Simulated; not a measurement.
# BaNi2P2O8: checking a spin model with pencil and paper

The couplings of BaNi2P2O8 come from one DFT run. What ordering temperature do they give in mean field, and can the program's values be reproduced by hand?

Program: an electronic-structure code. Level of theory: PBEsol with U = 6 eV on Ni d; plane-wave spin-polarised DFT, collinear, default PAW files, exchange couplings from one run's states. Results are calculated unless marked as measured.

In doubt: warnings of the run leave room for a lower electronic state (in some of the runs), so energies may not be the lowest and differences between runs may mislead; couplings from runs with rigid moments are approximate, which bears on exchange couplings and what follows from them.

### Step 1. The structure

Symmetry: R-3, No. 148, trigonal system. The conventional cell has a = 4.800 Å, b = 4.800 Å, c = 23.273 Å, α = 90.00°, β = 90.00°, γ = 120.00°. Nearest to Ba lie 12 O at 2.85 to 3.13 Å. Nearest to Ni lie 6 O at 2.05 to 2.06 Å. Nearest to P lie 4 O at 1.50 to 1.56 Å. Nearest to O lie 1 P at 1.56 Å and 2 Ni at 2.05 to 2.06 Å and 1 Ba at 3.13 Å. Nearest to O lie 1 P at 1.50 Å and 3 Ba at 2.85 Å. Farther neighbours and most contacts between anions are not listed.

As a file:

```cif
data_structure
_symmetry_space_group_name_H-M 'P 1'
_symmetry_Int_Tables_number 1
_cell_length_a 8.2378
_cell_length_b 8.2378
_cell_length_c 8.2378
_cell_angle_alpha 33.876
_cell_angle_beta 33.876
_cell_angle_gamma 33.876
_cell_volume 154.79
loop_
_atom_site_label
_atom_site_type_symbol
_atom_site_fract_x
_atom_site_fract_y
_atom_site_fract_z
_atom_site_occupancy
Ba1 Ba 0.00000 0.00000 0.00000 1
Ni2 Ni 0.16894 0.16894 0.16894 1
Ni3 Ni 0.83106 0.83106 0.83106 1
P4 P 0.57336 0.57336 0.57336 1
P5 P 0.42664 0.42664 0.42664 1
O6 O 0.56087 0.24037 0.85417 1
O7 O 0.85417 0.56087 0.24037 1
O8 O 0.24037 0.85417 0.56087 1
O9 O 0.43913 0.75963 0.14583 1
O10 O 0.14583 0.43913 0.75963 1
O11 O 0.75963 0.14583 0.43913 1
O12 O 0.63796 0.63796 0.63796 1
O13 O 0.36204 0.36204 0.36204 1
```

### Step 2. Given

input.yaml reads:

```yaml
crystal:
  lattice:
    - [2.4, 1.3856406461, 7.7576666667]
    - [-2.4, 1.3856406461, 7.7576666667]
    - [0.0, -2.7712812921, 7.7576666667]
  atoms:
    - { symbol: Ba, position: [0.0, 0.0, 0.0] }
    - { symbol: Ni, position: [0.16894, 0.16894, 0.16894], spin: 1.7 }
    - { symbol: Ni, position: [0.83106, 0.83106, 0.83106], spin: -1.7 }
    - { symbol: P, position: [0.5733633333, 0.5733633333, 0.5733633333] }
    - { symbol: P, position: [0.4266366667, 0.4266366667, 0.4266366667] }
    - { symbol: O, position: [0.56087, 0.24037, 0.85417] }
    - { symbol: O, position: [0.85417, 0.56087, 0.24037] }
    - { symbol: O, position: [0.24037, 0.85417, 0.56087] }
    - { symbol: O, position: [0.43913, 0.75963, 0.14583] }
    - { symbol: O, position: [0.14583, 0.43913, 0.75963] }
    - { symbol: O, position: [0.75963, 0.14583, 0.43913] }
    - { symbol: O, position: [0.6379633333, 0.6379633333, 0.6379633333] }
    - { symbol: O, position: [0.3620366667, 0.3620366667, 0.3620366667] }
magnetization:
  spin_polarized: true
kpoints:
  mp_grid: { grid: [8, 8, 8] }
  band_path:
    path:
      - [0.0, 0.0, 0.0]
      - [-0.5, -0.5, -0.5]
      - [-0.1879356994, -0.8120643006, -0.5]
      - [0.1879356994, -0.5, -0.1879356994]
      - [0.0, -0.5, 0.0]
      - [0.0, 0.0, 0.0]
      - [0.3439678497, -0.3439678497, 0.0]
    npoints: 11
hamiltonian:
  xc: pbesol
  hubbard:
    sites: [{ species: Ni, l: d, u_eff: 6.0, starting_ns: occupation_matrices }]
    projectors: ortho-atomic
scf:
  occupations: { method: fermi_dirac, width: 0.02 }
  lower_state_search: "off"
output:
  write_bands: true
  eigenstates:
    nscf_kmesh: { grid: [8, 8, 8] }
    top_band: c78
    exchange_couplings: { magnetic: [{ species: Ni }] }
checkpoint:
  read: ground.run
```

Run with:

```console
$ dft run input.yaml --threads 8 --pin off --max-ram 16384MiB --backend cpu --events-out ev --progress --plain --runs-dir out
```

Numbers of over 12 decimals in the logs are rounded to 6 here.

The log of the run:

```text
[...]
k-point 1 ↑: bands = [... 48 lower, 6.5490, 6.6130, 7.1350, 7.1762, 11.1713, 11.1786, 12.6821, 14.3027, ... 11 higher]
  k-point 2 ↑: bands = [... 48 lower, 6.6030, 6.7065, 6.9776, 7.1120, 11.1645, 11.1906, 13.4465, 14.1793, ... 11 higher]
  k-point 89 ↓: bands = [... 48 lower, 6.8659, 6.8659, 6.9378, 6.9378, 11.1704, 11.1704, 13.1806, 14.0462, ... 11 higher]
Occupation matrices written to <dir>
[key lines of the parts left out:]
SCF converged after 17 iterations
Magnetization: 0.0000 μB (52.0000 up, 52.0000 down)
Free energy (F): -23443.553989 eV
Fermi energy:    9.146519 eV
```

Run time: 41 min. Hardware: 8 threads of Arm Neoverse N1, shared host; peak memory 5.4 GiB.

This run about the antiferromagnetic state, at constrained moments, gave the couplings below. The convention is E = −Σ J_ij e_i·e_j over ordered pairs of unit vectors, so every pair counts twice and J > 0 favours parallel moments. The Ni atoms that carry the moments see the same couplings, so one of them stands for all; s is +1 for neighbours whose moment is parallel in this state and −1 for opposed ones.

| distance (Å) | neighbours z | s | J (meV) |
| --- | --- | --- | --- |
| 2.77 | 3 | -1 | -0.38 |
| 4.80 | 6 | +1 | -0.0176 |
| 5.54 | 3 | -1 | -1.05 |

Shells beyond 5.54 Å are left out: from this cut on the running sum stays, over the next shells, within 2.5 % of the sum out to 11.1 Å, so closeness to the program's value is partly built in; the exercise shows the formula.

### Step 3. Mean-field temperature

In mean field each spin sees h = 2 J₀ m along its own direction, with J₀ = Σ z s J (the 2 comes from counting each pair twice). For classical unit spins m = coth x − 1/x with x = h/k_BT, which is x/3 for small x, so order sets in at k_BT = 2 J₀/3.

| distance (Å) | z × s × J | term (meV) | running J₀ (meV) | 2 J₀/3k_B (K) |
| --- | --- | --- | --- | --- |
| 2.77 | 3 × (-1) × (-0.38) | 1.14 | 1.14 | 8.82 |
| 4.80 | 6 × (+1) × (-0.0176) | -0.106 | 1.03 | 8.00 |
| 5.54 | 3 × (-1) × (-1.05) | 3.15 | 4.18 | 32.4 |

With k_B = 0.08617 meV/K: T = 2 × 4.184 / (3 × 0.08617) = 32.4 K. The program, summing all shells, gives 32.0 K.

### Step 4. Energies of other orders

The energy of a collinear order is −Σ z s J a spin, with the signs s of that order. Summed by program over every pair out to 11.1 Å, against the free energies of self-consistent runs at a smearing of 0.02 eV (meV a magnetic atom, above «antiferro +−»; q in fractions of the reciprocal vectors of the smallest cell):

| typed order | from the couplings | self-consistent | largest moment (μB) |
| --- | --- | --- | --- |
| ferro ++ | 8.55 | 7.14 | 1.71 |

### Step 5. What came out

* J₀ from the table: 4.18 meV
* mean-field temperature by hand: 32.4 K
* mean-field temperature of the program: 32.0 K

What this shows: The table gives J₀ = 4.18 meV and a mean-field temperature of 32.4 K, 1.1 % from the program's value. Summed by distance, the neighbours at 5.54 Å support the order most, with 3.15 meV. The couplings miss the energies of the other orders by up to 20 %; leaving out the last 1 Å of pairs moves the sums by under 0.01 meV. Couplings as large as those listed do not join the spins in all three directions, so the real order hangs on weaker ones, and an isotropic model of layers or chains alone would not order above 0 K. Mean field leaves out fluctuations and overshoots; the program gave no Tyablikov temperature for this state.

**Limits.** In sibling runs with other settings (the kind of rotation, the Hubbard U and the functional; 6 of 6 at rigid moments) the mean-field temperature, where this order stays the lowest by its couplings, runs from 29.6 to 118 K. This exercise is set only for crystals whose listed pairs give the program's mean-field value within 4 %, so that agreement is no test of the method. Temperatures are for classical spins of fixed length. The cell is a database entry; whether it is the phase that this substance takes at low temperature was not checked, so the results belong to this structure alone. Left out of this account: 8 Monte Carlo runs that failed a check (kept pairs that miss the full mean field or do not join the spins in all directions, a cold end out of equilibrium, or a doubtful anisotropy). The program's own search for lower states was off in the run that this rests on.

[Logs and program files are shortened in this print: banners, set-up blocks, solver, clock and traceback lines can be left out without a mark of their own.]

[Logs are printed without paths, hosts, clocks, repeated set-up lines and the standing remarks that a program may print on its own settings, such as how far it seeks lower states.]

[Hosts, paths, dates, database ids (printed as entryN), source tags and the programs' standing remarks are cut or masked in the printed files.]

[Where a cell is said to come from a database of computed structures, the database is the Materials Project.]
